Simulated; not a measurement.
Records of electronic-structure calculations.

### Relaxing PbSO4(101) slab (96 atoms)

The cell holds 96 atoms: 16 Pb, 16 S and 64 O. Cell: a = 10.798 Å, b = 11.017 Å, c = 24.576 Å, α = 90.0°, β = 90.0°, γ = 90.0°. It derives from PbSO4 (Pnma, COD entry). Pnma (COD entry) PbSO4 (cell 8.516, 5.399, 6.989, 90, 90, 90), (101) slab of 2 repeat layers, 2 x 1 surface cells, 14 A of vacuum; atoms within 3.24 A of the bottom held, displaced by a Gaussian of 0.02 A; then relaxed. Vacuum lies along c.

* method: Kohn-Sham DFT, PBE, PAW (set soft_2), plane waves
* program: unnamed code
* settings of one run: cutoff 420 eV, 1×1×1 k-mesh, Gaussian occupations, smearing width 0.025 eV, threads 4, repeats 1×1×1
* cost: 3 runs, 9.3 min in all on 4 threads of Arm Neoverse V2, shared host (the runs of this entry)
* notes: One k-point samples the zone, so gaps and level spacings can miss the band edges. The program’s warnings: xc potential rough in thin density. Only the Γ point is sampled, in a cell whose shortest periodic width is 11 Å. The levels lack spin–orbit coupling, which is large for the heavy elements here.
* energy change in the relaxation: -67.88 meV/atom
* r.m.s. displacement: 0.234 Å
* largest displacement: 0.509 Å
* free energy per atom: -2512.7591 eV/atom
* r.m.s. force component: 0.5934 eV/Å
* spacing of highest filled and lowest empty level: 2.287 eV
* wall time of the 3 DFT runs: 9.3 min

Relaxation lowers the energy by 67.9 meV/atom and moves atoms by 0.23 Å r.m.s.; the r.m.s. force component goes from 1.8 to 0.59 eV/Å, held atoms included, and the gap from 1.85 to 2.29 eV. First to last step the energy falls by 6.516 eV; the largest move, 0.51 Å, is that of O90.

[Hosts, paths, dates, database ids (printed as entryN), source tags and the programs' standing remarks are cut or masked in the printed files.]
